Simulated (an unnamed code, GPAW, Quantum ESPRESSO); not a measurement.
# Simulated XPS, UPS and emission spectra of NbP, part 9 of 9

Aim: the valence spectrum of NbP from He I to hard X-rays, and which orbitals make each feature.

unnamed code, Quantum ESPRESSO 7.5 and GPAW 26.7.0; DFT, PBE, plane-wave PAW, default files, scalar-relativistic (the session's first sound run).

So far. Step 6 (The same cell in Quantum ESPRESSO): The run ends at a pressure of -1.36 GPa, with forces up to 0.012 eV/Å. Step 9 (Quantum ESPRESSO: bands): Of the bands kept, 2 cross the Fermi level on this path.

**12. Other settings**

This step: DFT, PBE, plane-wave PAW, default files, scalar-relativistic; changed: magnetization = {"spin_polarized": true}, scf.convergence.dr2_threshold = 1e-09 (unnamed code).

Some settings are changed to see whether the read-outs move.

input.yaml

```yaml
crystal:
  lattice:
    - [-1.6749232544, 1.6749232544, 5.7401081759]
    - [1.6749232544, -1.6749232544, 5.7401081759]
    - [1.6749232544, 1.6749232544, -5.7401081759]
  atoms:
    - { symbol: Nb, position: [0.2498808, 0.7498808, 0.5], spin: 1.0 }
    - { symbol: Nb, position: [0.4998808, 0.4998808, 0.0], spin: 2.0 }
    - { symbol: P, position: [0.83274777, 0.33274777, 0.5], spin: 2.0 }
    - { symbol: P, position: [0.08274777, 0.08274777, 0.0], spin: 3.0 }
kpoints:
  mp_grid: { grid: [10, 10, 10] }
scf:
  occupations: { method: fermi_dirac, width: 0.02 }
  n_extra_bands: 12
  convergence: { dr2_threshold: 1.0e-09 }
hamiltonian:
  xc: pbe
  pseudopotentials: { kind: paw }
output:
  forces: true
  stress: true
  dos:
    projected: true
    de: 0.05
    e_range: [-30, 12]
    nscf_kmesh: { grid: [18, 18, 18] }
magnetization:
  spin_polarized: true
```

Command:

```bash
$ dft run input.yaml --threads 4 --pin off --max-ram 8192MiB --backend cpu --events-out ev --progress --plain --runs-dir out
```

Numbers of over 12 decimals in the logs are rounded to 6 here.

The log of the run:

```text
Warning: output.stress: scf.convergence.dr2_threshold = 1e-9 eV is looser than the 4e-10 eV advised for a printed stress (1e-10 eV for each atom of the cell: 4). What an SCF threshold leaves in a stress goes as its square root, and in the free energy as the threshold itself, and one threshold admits the most on a small cell: [figures from the program's tests cut] Set scf.convergence.dr2_threshold to 4e-10 eV or tighter. The threshold is an SCF's pass mark: one that does not reach it within its budget of iterations ends unconverged, or closes short of it on a stop that the run arms, and scf.convergence.dr2_threshold's page says what that costs each kind of run
[...]
Crystal: 4 atoms, lattice volume = 64.412 Å³
Basis set: ecut = 420 eV, 1231 PW (Γ), FFT grids on a1+a3, a2+a3, a3, exchange–correlation on 48×48×90 points (8 copies of the dense FFT grid, shifted against one another)
Bands: 30, of which v1, the nominal top of the filled ones, is band 18 counted from 1 (17 counted from 0)
Symmetry: 4 space group operations
[...]
k-points: 171 of 1000 (time reversal used)
[...]
Starting moments: Σ|m| = 8 μB on 4 of 4 sites
[...]
SCF iter   1: F=—  HF=-10617.802253 eV  |F-HF|=—  |Δ(HF+E_count)|=         —  Δρ=7.89e-2 (↑7.89e-2 ↓6.93e-2)  dr2=2.70e0  dr2_m=2.79e0  M=0.407 μB ∫|m|=0.492 μB  β_m=0.30  ethr=3.10e-3  ⟨swp⟩=6.5  Hψ=51628  notcnv=0
[...]
spin=Collinear: Kerker preconditioning applied to the charge; magnetization (m = ρ↑ − ρ↓) channel mixes plain (no charge-response kernel on spin).
SCF iter   2: F=—  HF=-10618.571779 eV  |F-HF|=—  |Δ(HF+E_count)|=   7.70e-1  Δρ=5.70e-2 (↑5.70e-2 ↓5.07e-2)  dr2=1.77e0  dr2_m=1.42e0  M=0.275 μB ∫|m|=0.354 μB  β_m=0.65  ethr=3.10e-3  ⟨swp⟩=2.0  Hψ=15721  notcnv=0  defer=1387
[...]
SCF iter  12: F=-10620.063136 eV  HF=-10620.063136 eV  |F-HF|=1.47e-10  |Δ(HF+E_count)|=  5.28e-11  Δρ=1.43e-7 (↑1.37e-7 ↓1.43e-7)  dr2=1.59e-10  dr2_m=6.03e-14  M=-0.000 μB ∫|m|=0.000 μB  ethr=1.00e-12  ⟨swp⟩=9.2  Hψ=42626  notcnv=0
SCF 1 converged in 12 iterations: F = -10620.063136 eV  dr2 = 1.59e-10
[...]
WARN: the starting moments were not kept: the SCF closed with an absolute magnetisation of 3.9e-7 μB, where they sum to 8 μB in size (4 sites). That is at most 0.1 of that sum. Measured as dr2_m measures the in/out step, that magnetisation stands 1.2e-14 eV from none, at or under the dr2_threshold of 1.0e-9 eV: it is no larger than a step whose dr2_m would equal this threshold. The system may hold no moment; this SCF [...]
[...]
SCF converged after 12 iterations
Magnetization: -0.0000 μB (18.0000 up, 18.0000 down)
Absolute magnetization: 0.0000 μB (∫|ρ↑−ρ↓|, with the PAW one-centre terms)
[...]
Per-site moments (μB) at R_I (Å): [(9.763411319541872e-8, 1.050610), (-1.1815180672628681e-7, 1.050610), (-4.0815076105867356e-9, 1.050610), (-6.470513998065855e-9, 1.050610)]
Free energy (F): -10620.063136 eV
[...]
Internal energy: -10620.062123 eV  (E = F + TS)
E sigma→0 (E₀):  -10620.062629 eV
Entropy (-TS):   -0.001012 eV (-0.253 meV/atom)
Fermi energy:    14.852661 eV
[...]
--- Forces (eV/Å), atoms counted from 1 ---
  atom   1  Nb     0.00000000     0.00000000     0.01212959
  atom   2  Nb     0.00000000     0.00000000     0.01213660
  atom   3  P      0.00000000     0.00000000    -0.01213928
  atom   4  P      0.00000000     0.00000000    -0.01212684
  max |Σ_I F_I| component: 6.18e-8 eV/Å
--- Stress (GPa, compression-positive) ---
       -1.032086       0.000000       0.000000
        0.000000      -1.032044       0.000000
        0.000000       0.000000      -1.129168
  P = ⅓ Tr σ = -1.0644 GPa (-10.644 kbar)
--- Band table (eV; the first three rows and the last of 342) ---
  k-point 0 ↑: bands = [... 14 lower, 12.7284, 13.1452, 13.4987, 13.4987, 15.6842, 16.4460, 17.4972, 17.9835, ... 8 higher]
  k-point 1 ↑: bands = [... 14 lower, 12.4852, 12.9844, 13.6288, 13.7613, 15.3189, 15.8628, 17.4829, 17.5577, ... 8 higher]
  k-point 2 ↑: bands = [... 14 lower, 11.9832, 13.1148, 14.0531, 14.1811, 15.0043, 15.4543, 16.9288, 17.9484, ... 8 higher]
  k-point 170 ↓: bands = [... 14 lower, 12.1998, 12.1998, 14.3269, 14.3269, 16.0402, 16.0402, 17.1462, 17.1462, ... 8 higher]
```

Elapsed: 72 s, on 4 threads of Arm Neoverse V2, shared host; peak memory 1.5 GiB.

This step gave:

```
free energy                                    : -10620.0631 eV
energy at zero smearing                        : -10620.0626 eV
smearing term TS                               : 0.001012 eV
Fermi energy                                   : 14.85 eV
symmetry operations                            : 4
pressure                                       : -1.064 GPa
share of occupied states in no projected shell : 0.0129 of the occupied states in the window
DOS at the Fermi level                         : 0.0896 states/eV/cell
```

The DOS has structure finer than the step of the table below, so its rows give means over 1 eV, whole bins alone (the curve runs from -14.2 to 7.12 eV). Peaks (eV: height): total -10.2: 6.02, -2.9: 5.05, -0.6: 4.98, 2.9: 5.07; Nb 4d -0.6: 4.01, 1.3: 2.41, 2.9: 3.44, 3.8: 2.53; P 3p -5.3: 2.47, -3.7: 1.87, -2.9: 2.77, 4.7: 1.33; P 3s -10.2: 3.95, 3.8: 0.649; Nb 5s -11.2: 0.288, -5.3: 0.278, 5.4: 0.343, 6.8: 0.678.

* holds the states left over by the projection beside any projected weight of its own. The DOS by E, zero at the Fermi level; means over each step; values in states/eV/cell:

| E (eV) | total | Nb 4d | P 3p | P 3s | Nb 5s | Nb 5p* |
| --- | --- | --- | --- | --- | --- | --- |
| -13 | 0.0288 | 3.4e-4 | 1.6e-4 | 0.0112 | 0.0168 | 9.9e-5 |
| -12 | 0.467 | 0.0164 | 0.0131 | 0.216 | 0.213 | 0.00751 |
| -11 | 1.48 | 0.196 | 0.0604 | 0.914 | 0.277 | 0.0364 |
| -10 | 2.02 | 0.549 | 0.0369 | 1.34 | 0.0582 | 0.0347 |
| -9 | 0 | 0 | 0 | 0 | 0 | 0 |
| -8 | 0 | 0 | 0 | 0 | 0 | 0 |
| -7 | 0 | 0 | 0 | 0 | 0 | 0 |
| -6 | 0.985 | 0.280 | 0.542 | 0.0276 | 0.120 | 0.0146 |
| -5 | 2.51 | 0.901 | 1.36 | 0.0517 | 0.150 | 0.0419 |
| -4 | 2.54 | 0.917 | 1.42 | 0.0646 | 0.0830 | 0.0565 |
| -3 | 3.64 | 1.56 | 1.90 | 0.0329 | 0.0658 | 0.0763 |
| -2 | 2.44 | 1.31 | 1.04 | 0.0152 | 0.0307 | 0.0526 |
| -1 | 3.20 | 2.54 | 0.412 | 0.0302 | 0.101 | 0.125 |
| 0 | 1.27 | 1.03 | 0.162 | 0.00873 | 0.0166 | 0.0535 |
| 1 | 2.07 | 1.75 | 0.210 | 0.0213 | 0.0169 | 0.0784 |
| 2 | 2.52 | 1.93 | 0.353 | 0.0920 | 0.0340 | 0.111 |
| 3 | 3.94 | 2.69 | 0.700 | 0.267 | 0.0949 | 0.192 |
| 4 | 3.47 | 1.82 | 0.863 | 0.393 | 0.139 | 0.256 |
| 5 | 2.05 | 0.914 | 0.773 | 0.0695 | 0.112 | 0.184 |
| 6 | 1.65 | 0.538 | 0.555 | 0.0354 | 0.241 | 0.282 |

This run's widths, added to any smearing of the DOS itself: Gaussian 0.1 eV, Lorentzian 0.1 eV plus 0.03 an eV of depth. Intensity against binding energy, zero at the Fermi level; values in % of the maximum within 13 eV:

```
binding energy (eV)  21.2 eV  100 eV  600 eV  1486.7 eV  5950 eV
                 -1    0.964   0.800    1.06       1.06    0.424
                  0     7.74    3.86    7.89       7.84     2.72
                  1     75.4    29.9    75.5       75.7     27.1
                  2     43.1    46.1    47.9       45.9     15.4
                  3     51.8    82.7    62.4       58.7     20.8
                  4     33.9    65.2    43.5       41.5     17.2
                  5     31.8    60.5    40.8       39.2     17.2
                  6     11.3    27.5    16.0       15.9     9.22
                  7     1.19    2.69    1.82       2.00     1.35
                  8    0.757    2.06    1.50       1.91     1.67
                  9     1.18    4.02    3.03       4.27     4.26
                 10     14.5    48.5    38.4       55.3     55.5
                 11     6.32    38.7    26.3       40.4     46.4
                 12        -    12.3    7.85       12.8     16.8
                 13        -    2.34    1.57       2.45     3.01
                 14        -   0.917   0.642      0.946     1.05
```

Spectra as before, but with a recipe of its own (widths, and in some runs the light), which changes peak heights and what is resolved: Gaussian 0.1 eV, Lorentzian 0.1 eV plus 0.03 times the binding energy, unpolarised light, analyser at 90°, Fermi edge at 20 K; some photon energies differ too.

**13. The programs side by side**

Same cell, functional and SCF mesh; potentials, basis and cutoffs are each program's own. Levels count from each run's own zero. The LCAO run uses a double-zeta polarised basis, which isn't converged: its levels can miss those of plane waves by tenths of an eV or more, filled ones included.

| quantity | unnamed code | QE | GPAW | GPAW LCAO |
| --- | --- | --- | --- | --- |

**14. Summary of results**

```
least gap on the mesh and the path                           : under 0.05 eV or none
strongest listed peak within 13 eV of the zero, at 1486.7 eV : 0.8 eV binding, mostly Nb 4d
strongest listed peak within 13 eV of the zero, at 21.2 eV   : 0.8 eV binding, mostly Nb 4d
Nb 4d centre of the filled part                              : -3.15 eV (4.4 states an atom)
PBE (24 s on 4 threads)                                      : no clear gap, highest Al Kα peak within 13 eV at 0.8 eV (Nb 4d)
spin–orbit (2.3 min on 4 threads)                            : no clear gap, highest Al Kα peak within 13 eV at 0.7 eV (Nb 4d)
+U (24 s on 4 threads)                                       : no clear gap, highest Al Kα peak within 13 eV at 10.3 eV (P 3s)
LDA (22 s on 4 threads)                                      : no clear gap, highest Al Kα peak within 13 eV at 10.2 eV (P 3s)
qe                                                           : no clear gap, highest Al Kα peak within 13 eV at 0.7 eV (Nb 4d)
other settings (72 s on 4 threads)                           : no clear gap, highest Al Kα peak within 13 eV at 0.7 eV (Nb 4d)
```

In words: NbP is without a gap at the base level, and its valence spectrum changes with photon energy as the shells' cross sections do. At 21.2 eV the valence spectrum has its highest listed peaks within 10.8 eV at 0.8 eV (Nb 4d), 2.5 eV (Nb 4d) and 5.2 eV (Nb 4d). At 1486.7 eV the valence spectrum has its highest listed peaks within 13 eV at 0.8 eV (Nb 4d), 2.6 eV (Nb 4d), 5.2 eV (Nb 4d) and 10.4 eV (P 3s). The shell named is the one with most of the intensity, cross sections included, not always the one with most states there. In the main run, from 1486.7 eV towards hard X-rays the P 3s share grows by 31 points, as its cross section falls more slowly with photon energy than those of the shells it gains on. At 21.2 eV the area is led by Nb 4d (94 %), at 9251.7 eV by P 3s (53 %), since cross sections fall faster with photon energy for shells of higher angular momentum. These are Kohn–Sham levels; self-energy shifts and satellites are missing. Each run has its own recipe for the spectra (widths, photon energies, in some runs the light), so peak heights and places can differ between runs for that reason too. The structure comes from a computed Materials Project entry, not from a measurement.

[Logs are printed without paths, hosts, clocks, repeated set-up lines and the standing remarks that a program may print on its own settings, such as how far it seeks lower states.]

[Hosts, paths, dates, database ids (printed as entryN), source tags and the programs' standing remarks are cut or masked in the printed files.]

[Maps of the electrostatic potential energy from the unnamed code leave out the sawtooth potential of an applied field or a dipole correction, so their vacuum need not be flat; work functions include it.]

[Peak lists hold at most the 14 tallest peaks of each spectrum; further lines can be left out.]
